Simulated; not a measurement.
The system is GdPd2N2, space group I4/mmm.

Symmetry: I4/mmm, No. 139, tetragonal system. Conventional cell: a = 3.703 Å, b = 3.703 Å, c = 9.570 Å, α = 90.00°, β = 90.00°, γ = 90.00°. Gd has 8 N at 2.70 Å nearest. Nearest to N lie 1 N at 1.28 Å and 4 Pd at 2.55 Å and 4 Gd at 2.70 Å. Pd has 4 N at 2.55 Å and 4 Pd at 2.62 Å nearest. Relaxed from a cell built as: invented: CeAs2Pd2 (I4/mmm) with N for As, Gd for Ce. Farther neighbours and most contacts between anions are not listed.

```xyz
10
Lattice="-3.7033 3.7033 9.5702 0.0000 0.0000 9.5702 0.0000 3.7033 0.0000" Properties=species:S:1:pos:R:3 pbc="T T T"
Gd    0.0000    0.0000    0.0000
Gd   -1.8517    1.8517    4.7851
N     0.0000    0.0000    5.4246
N    -1.8517    1.8517   10.2097
N     0.0000    0.0000    4.1456
N    -1.8517    1.8517    8.9307
Pd   -1.8517    3.7033   11.9628
Pd    0.0000    1.8517    7.1777
Pd    0.0000    1.8517    2.3926
Pd   -1.8517    3.7033    7.1777
```

Level of theory: LDA with U = 6 eV on Gd f; plane-wave spin-polarised DFT, collinear, default PAW files, self-consistent single point. Settings: cutoff 420 eV, 6×12×12 k-mesh, Fermi-Dirac occupations, smearing width 0.1 eV, initial order antiferro q=(1/2,1/2,1/2) +-, supercell matrix ([2, 0, 0], [1, 1, 0], [1, 0, 1]), start orbitals atoms, starting moments 7 -7 0 0 0 0 0 0 0 0 μB. Functional: LDA with U = 6 eV on Gd f. The 4f shell is half filled, so it carries no orbital moment to first order.

**Question.** Predict the site moment.

By Hund's rule a half-filled 4f shell holds seven parallel spins, so Gd carries about 7 μB. Opposed moments of equal size cancel, so the cell has no net moment. Symmetry leaves 3 kinds of site among the 10 atoms, and equivalent atoms carry values of equal size. Of the site moment by atom, the largest in size is 6.99 μB, on Gd1.

Site moment by atom:

```
atom  site moment (μB)
 Gd1              6.99
 Gd2             -6.99
  N3              0.01
  N4             -0.01
  N5              0.01
  N6             -0.01
 Pd7              0.00
 Pd8              0.00
 Pd9              0.00
Pd10              0.00
```

The run (SCF, LDA+U, spin-polarised, GdPd2N2, 10 atoms, k-mesh 6×12×12, cutoff 420 eV) took 2.3 min on 2 threads of Arm Neoverse V1, shared host.

[Logs and program files are shortened in this print: banners, set-up blocks, solver, clock and traceback lines can be left out without a mark of their own.]

[Logs are printed without paths, hosts, clocks, repeated set-up lines and the standing remarks that a program may print on its own settings, such as how far it seeks lower states.]

[Hosts, paths, dates, database ids (printed as entryN), source tags and the programs' standing remarks are cut or masked in the printed files.]

[Where a cell is said to come from a database of computed structures, the database is the Materials Project.]
